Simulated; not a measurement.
# Bands by layer and vacuum level of trilayer ZrSeS

Aim: the bands that angle-resolved photoemission would see on trilayer ZrSeS, and the vacuum level.

Method: DFT, LDA, plane-wave PAW, default files, scalar-relativistic, in the first sound run; inputs show where later runs differ.

**1. Set-up**

The structure is trigonal, space group P3m1 (No. 156). The conventional cell has a = 3.750 Å, b = 3.750 Å, c = 6.235 Å, α = 90.00°, β = 90.00°, γ = 120.00°. Nearest to Zr lie 3 S at 2.57 Å and 3 Se at 2.70 Å. Nearest to Se lie 3 Zr at 2.70 Å. Nearest to S lie 3 Zr at 2.57 Å. Farther neighbours and most contacts between anions are not listed.

**2. The crystal that the slab is cut from**

The crystal itself, as given and without relaxation, is the reference for what the surface changes.

Input file input.yaml:

```yaml
crystal:
  lattice:
    - [3.7500238339, 0.0, 0.0]
    - [-1.8750119169, 3.2476159049, 0.0]
    - [0.0, 0.0, 6.2348208942]
  atoms:
    - { symbol: Zr, position: [0.0, 0.0, 0.01250955] }
    - { symbol: Se, position: [0.6666666667, 0.3333333333, 0.75337843] }
    - { symbol: S, position: [0.3333333333, 0.6666666667, 0.23411203] }
kpoints:
  mp_grid: { grid: [12, 12, 6] }
scf:
  occupations: { method: fermi_dirac, width: 0.02 }
  n_extra_bands: 12
hamiltonian:
  xc: lda
  pseudopotentials: { kind: paw }
output:
  forces: true
  stress: true
  efg: { contact_densities: true }
  dos:
    projected: true
    de: 0.05
    e_range: [-30, 12]
    nscf_kmesh: { grid: [12, 12, 6] }
```

Run with:

```console
$ dft run input.yaml --threads 4 --pin off --max-ram 8192MiB --backend cpu --events-out ev --progress --plain --runs-dir out
```

Numbers of over 12 decimals in the logs are rounded to 6 here.

The log of the run:

```text
scf.n_extra_bands = 12 over 17 filled bands (N_el = 34.0): the run solves 29 bands
Zr: output.efg is read without spin–orbit coupling, which moves field gradients at and beside such atoms by some per cent and up to a factor of two; PAW files take it under magnetization.noncollinear and magnetization.spin_orbit
Engine: dft, aarch64-unknown-linux-gnu
Pseudopotentials: kind: paw
Pseudopotential: Zr, paw, valence charge 12, recommended cutoff 420 eV (normal), Zr.paw
Pseudopotential: Se, paw, valence charge 16, recommended cutoff 420 eV (normal), Se.paw
Pseudopotential: S, paw, valence charge 6, recommended cutoff 420 eV (normal), S.paw
Functional definition: SPW92
  exchange = slater_x
  correlation = pw_c
Crystal: 3 atoms, lattice volume = 75.932 Å³
Basis set: ecut = 420 eV, 1521 PW (Γ)
Bands: 29, of which v1, the nominal top of the filled ones, is band 17 counted from 1 (16 counted from 0)
Symmetry: 6 space group operations
Space group: P3m1 (ITA 156), of the structure as read, at distance tolerance 4.2e-5 Å
k-points: 100 of 864 (time reversal used)
Non-local potential: Zr, projectors of the file, l = 0: 3, l = 1: 2, l = 2: 2, l = 3: 2
Non-local potential: Se, projectors of the file, l = 0: 2, l = 1: 2, l = 2: 3, l = 3: 1
Non-local potential: S, projectors of the file, l = 0: 2, l = 1: 2, l = 2: 2
PAW form: soft (Blöchl's): semilocal exchange-correlation on the pseudo side does not see the compensation charge
PAW frozen core: Zr, regenerated for the run's functional, and the local potential with it (the file was generated under x = pbe(κ = 0.804, μ = 0.219515), c = pbe(β = 0.066725))
PAW frozen core: Se, regenerated for the run's functional, and the local potential with it (the file was generated under x = pbe(κ = 0.804, μ = 0.219515), c = pbe(β = 0.066725))
PAW frozen core: S, regenerated for the run's functional, and the local potential with it (the file was generated under x = pbe(κ = 0.804, μ = 0.219515), c = pbe(β = 0.066725))
PAW one-centre angular grid: Zr, 590 points (default); XC on 64 Gauss nodes
PAW one-centre angular grid: Se, 590 points (default); XC on 64 Gauss nodes
PAW one-centre angular grid: S, 110 points (default); XC on 64 Gauss nodes
Initial density: superposition of atomic densities (neutral atoms: chi_scale 0, normalization atom), corrected by the library's trained network
Initial wavefunctions: pseudopotential atomic-orbital guess
Functional: x = slater, c = lda
SCF iter   1: F=—  HF=-10334.570840 eV  |F-HF|=—  |Δ(HF+E_count)|=         —  Δρ=5.82e-3  dr2=3.39e-2  ethr=1.77e-3  ⟨swp⟩=6.0  Hψ=13980  notcnv=0  defer=8
preconditioner: auto → Resta (q_TF=auto, 2.386 Å⁻¹)  ε∞=3.2  [insulator: Δε(μ)=0.564 eV  Ē_g=11.448 eV  σ=0.020 eV  W_gap=1.00  n_scr=22 (ndim 8)  ℏωp=17.0 eV  f_vac=0.070  D(μ)=0.00/eV (n_scr^D=0)  ε∞_Penn≈3.2]
SCF iter   2: F=—  HF=-10334.564287 eV  |F-HF|=—  |Δ(HF+E_count)|=   6.55e-3  Δρ=2.71e-3  dr2=2.93e-3  ethr=9.97e-5  ⟨swp⟩=2.0  Hψ=4288  notcnv=0  defer=612
SCF iter   3: F=—  HF=-10334.563891 eV  |F-HF|=—  |Δ(HF+E_count)|=   3.97e-4  Δρ=1.39e-3  dr2=8.85e-4  ethr=8.61e-6  ⟨swp⟩=1.2  Hψ=2344  notcnv=0  defer=612
SCF iter   4: F=—  HF=-10334.563821 eV  |F-HF|=—  |Δ(HF+E_count)|=   7.01e-5  Δρ=2.58e-4  dr2=1.14e-4  ethr=2.60e-6  ⟨swp⟩=2.3  Hψ=3262  notcnv=0  defer=612
SCF iter   5: F=—  HF=-10334.563804 eV  |F-HF|=—  |Δ(HF+E_count)|=   1.67e-5  Δρ=7.93e-5  dr2=6.82e-6  ethr=3.35e-7  ⟨swp⟩=2.8  Hψ=3639  notcnv=0  defer=612
SCF iter   6: F=—  HF=-10334.563805 eV  |F-HF|=—  |Δ(HF+E_count)|=   1.60e-6  Δρ=2.67e-5  dr2=5.22e-7  ethr=2.01e-8  ⟨swp⟩=2.8  Hψ=3847  notcnv=0  defer=612
SCF iter   7: F=-10334.563806 eV  HF=-10334.563806 eV  |F-HF|=2.48e-8  |Δ(HF+E_count)|=   3.70e-7  Δρ=6.27e-6  dr2=4.00e-8  ethr=2.94e-10  ⟨swp⟩=8.3  Hψ=13573  notcnv=0
SCF 1 converged in 7 iterations: F = -10334.563806 eV  dr2 = 4.00e-8
  greatest PAW one-centre occupation: 1.000 electrons in one spin orbital (limit 2), on the Se atom at site 1 (counted from 0), in its partial waves of l = 2
NSCF: frozen V_eff on 100 k-points
SCF converged after 7 iterations
Free energy (F): -10334.563806 eV
Harris-Foulkes:  -10334.563806 eV  (|F-HF|=2.48e-8)
Internal energy: -10334.563806 eV  (E = F + TS)
E sigma→0 (E₀):  -10334.563806 eV
Fermi energy:    7.426415 eV
--- Per-component energies (eV) ---
  E_band       = -564.025480
  E_kinetic    = 558.200240
  E_local      = -4029.894100  (includes V_loc(G=0)·N_el)
  E_nonlocal   = -477.850211
  E_hartree    = 1818.326294
  E_xc         = -360.443082
  E_vxc        = -376.942614  (∫ρ·V_xc dr)
  E_paw        = -5243.978339  (= ΣΔE_a)
  E_vpaw       = 125.803879  (= ΣTr[D̂ρ^β])
  E_aug_tail   = -0.000572  (compensation charges beyond the density's cutoff)
  E_ewald      = -2601.664997
  E_core_change = 2.740961  (= ΣΔE_core)
  E_smearing   = -0.000000  (= −TS)
  E_closure    = 0.000000  (closes the sum)
  Σ components = -10334.563806   (vs F -10334.563806, Δ=0.00e0)
--- Forces (eV/Å), atoms counted from 1 ---
  atom   1  Zr     0.00000000    -0.00000000     0.08369728
  atom   2  Se    -0.00000000     0.00000000     0.24664134
  atom   3  S      0.00000000    -0.00000000    -0.33037334
  max |Σ_I F_I| component: 3.47e-5 eV/Å
--- Stress (GPa, compression-positive) ---
       -4.960416       0.000000      -0.000000
       -0.000000      -4.960416       0.000000
        0.000000       0.000000      -3.310198
  P = ⅓ Tr σ = -4.4103 GPa (-44.103 kbar)
--- PAW observables at the nuclei: V_zz in 10²¹ V/m², potentials from the cell's mean, atoms counted from 1 ---
  atom   1  Zr V_zz =    -1.424568   η = 0.0000   by run symmetry: allowed
            electrostatic potential = -5920.396462 V   contact ρ = 488376.320543 e/Å³
  atom   2  Se V_zz =    -2.348587   η = 0.0000   by run symmetry: allowed
            electrostatic potential = -4710.042814 V   contact ρ = 261626.680235 e/Å³
  atom   3  S  V_zz =    +0.384801   η = 0.0000   by run symmetry: allowed
            electrostatic potential = -1634.088090 V   contact ρ = 19604.741370 e/Å³
--- Band table (eV; the first three rows and the last of 100) ---
  k-point 0: bands = [... 13 lower, 4.2459, 6.9189, 7.1349, 7.1349, 8.3134, 8.3134, 9.0029, 11.7298, ... 8 higher]
  k-point 1: bands = [... 13 lower, 4.2521, 6.5007, 7.1087, 7.1087, 8.3080, 8.3080, 9.1387, 11.7993, ... 8 higher]
  k-point 2: bands = [... 13 lower, 4.2648, 5.7179, 7.0572, 7.0572, 8.2971, 8.2971, 9.2833, 11.9436, ... 8 higher]
  k-point 99: bands = [... 13 lower, 3.8115, 5.0003, 5.1833, 5.2264, 8.9944, 9.4447, 9.6289, 11.9527, ... 8 higher]
```

Wall time 9.9 s (4 threads of Arm Neoverse V2, shared host); peak memory 0.59 GiB; 37 s of CPU time.

This step gave:

| Item | Value |
| --- | --- |
| free energy | -10334.5638 eV |
| Fermi energy | 7.426 eV |
| symmetry operations | 6 |
| pressure | -4.410 GPa |
| gap on the k-mesh | 0.5871 eV |
| zero of energy | valence-band maximum |
| share of occupied states in no projected shell | 0.0058 of the occupied states in the window |

The DOS has structure finer than the step of the table below, so its rows give means over 2 eV, whole bins alone (the curve runs from -28.8 to 10.3 eV). Peaks (eV: height): total -27.2: 35.9, -11.7: 9.61, -2.7: 10.4, 2.9: 8.22; S 3p -3.9: 1.81, -3.3: 2.24, -2.7: 5.23, 4.5: 0.738; Se 4p -3.3: 1.62, -2.7: 1.57, -2.2: 1.63, -1.2: 2.06; Zr 4d -2.7: 3.33, 1.4: 2.69, 2.7: 3.54, 2.9: 6.80; Se 4s -11.7: 4.22.

* holds the states left over by the projection beside any projected weight of its own. DOS against E, zero at the valence-band maximum; means over each step; 7 of 9 lines; values in states/eV/cell:

```
E (eV)   total     S 3p    Se 4p   Zr 4d    Se 4s     S 3s    Zr 5s
   -14  1.2e-4        0        0       0   4.1e-5   3.3e-5   4.2e-5
   -12    2.00  0.00752  0.00984   0.158    0.852    0.818    0.134
   -10       0        0        0       0        0        0        0
    -8       0        0        0       0        0        0        0
    -6       0        0        0       0        0        0        0
    -4    2.02    0.856    0.544   0.438   0.0211   0.0222    0.109
    -2    3.37     1.20     1.32   0.714   0.0268   0.0279   0.0285
     0   0.814    0.222    0.355   0.206  0.00521  0.00342  0.00671
     2    2.73    0.214    0.274    2.13  0.00702  0.00618   0.0367
     4    1.58    0.252    0.229   0.870   0.0229   0.0377   0.0115
     6    1.40   0.0944    0.113   0.288   0.0332   0.0424    0.165
     8    2.13   0.0647   0.0716  0.0531   0.0163   0.0213    0.284
```

Simulated valence spectra by photon energy, shown to 13 eV, since a deeper line would dwarf them at some energies; the 100 % can be that line's tail at the edge; this run's widths, added to any smearing of the DOS itself: Gaussian 0.1 eV, Lorentzian 0.05 eV plus 0.08 an eV of depth. Table of intensity by binding energy, zero at the valence-band maximum; values in % of the maximum within 13 eV:

```
binding energy (eV)  21.2 eV  60 eV  1486.7 eV  5950 eV
                 -1    0.817  0.952       1.52    0.875
                  0     3.24   3.31       5.15     2.68
                  1     50.9   45.5       75.0     37.3
                  2     48.3   41.3       62.3     29.2
                  3     60.7   60.5       66.0     26.2
                  4     41.8   45.8       48.6     21.1
                  5     4.18   4.77       5.88     3.04
                  6     1.23   1.84       2.78     1.84
                  7    0.624   1.42       2.51     1.95
                  8    0.383   1.54       2.98     2.57
                  9    0.261   2.19       4.40     4.07
                 10    0.190   4.31       8.73     8.46
                 11        -   15.4       30.9     30.7
                 12        -   46.9       93.8     94.0
```

The spectra weight each projected shell by its atomic cross section (Dirac–Hartree–Slater) and angular factor, for linear light with the analyser at 54.7° from the polarisation. Broadening, on top of any smearing of the DOS itself: a Gaussian of 0.1 eV and a Lorentzian of 0.05 eV plus 0.08 times the binding energy (full widths), Fermi edge at 300 K. Curves are cut 10 eV under the photon energy, above any shell that the free atom's threshold puts out of reach, or at the lower edge of the window: 10.7 eV at 21.2 eV, 28.9 eV at 60 eV, 28.9 eV at 1486.7 eV and 28.9 eV at 5950 eV. Dipole terms alone, which is rough above 3 keV; no background, satellites or final-state effects.

Share of each shell in the spectrum's area (%), by photon energy:

```
shell  21.2 eV  60 eV  1486.7 eV  5950 eV
Zr 4p      0.0   37.6       55.7     58.6
Zr 4d     49.2    7.9        7.2      1.9
Se 4s      0.0    5.8        9.0     16.7
Se 4p     32.9    7.0       14.2     11.7
 S 3s      0.0   11.9        7.9      8.3
 S 3p     17.8   29.3        5.4      1.6
```

Cross sections used, in Mb an electron:

```
shell  21.2 eV  60 eV  1486.7 eV  5950 eV
Zr 4p        -   0.21     0.0024   8.2e-5
Zr 4d      5.5  0.081     5.6e-4   4.9e-6
Se 4s        -  0.091     0.0011   6.6e-5
Se 4p      2.0  0.044     6.9e-4   1.9e-5
 S 3s        -   0.19     9.8e-4   3.4e-5
 S 3p      1.1   0.18     2.5e-4   2.5e-6
```

At this lattice the functional leaves a pressure of -4.4 GPa, which narrows the bands against the functional's own equilibrium.

(Continued in part 2 of 5.)

[Logs are printed without paths, hosts, clocks, repeated set-up lines and the standing remarks that a program may print on its own settings, such as how far it seeks lower states.]

[Hosts, paths, dates, database ids (printed as entryN), source tags and the programs' standing remarks are cut or masked in the printed files.]

[Maps of the electrostatic potential energy from the program leave out the sawtooth potential of an applied field or a dipole correction, so their vacuum need not be flat; work functions include it.]
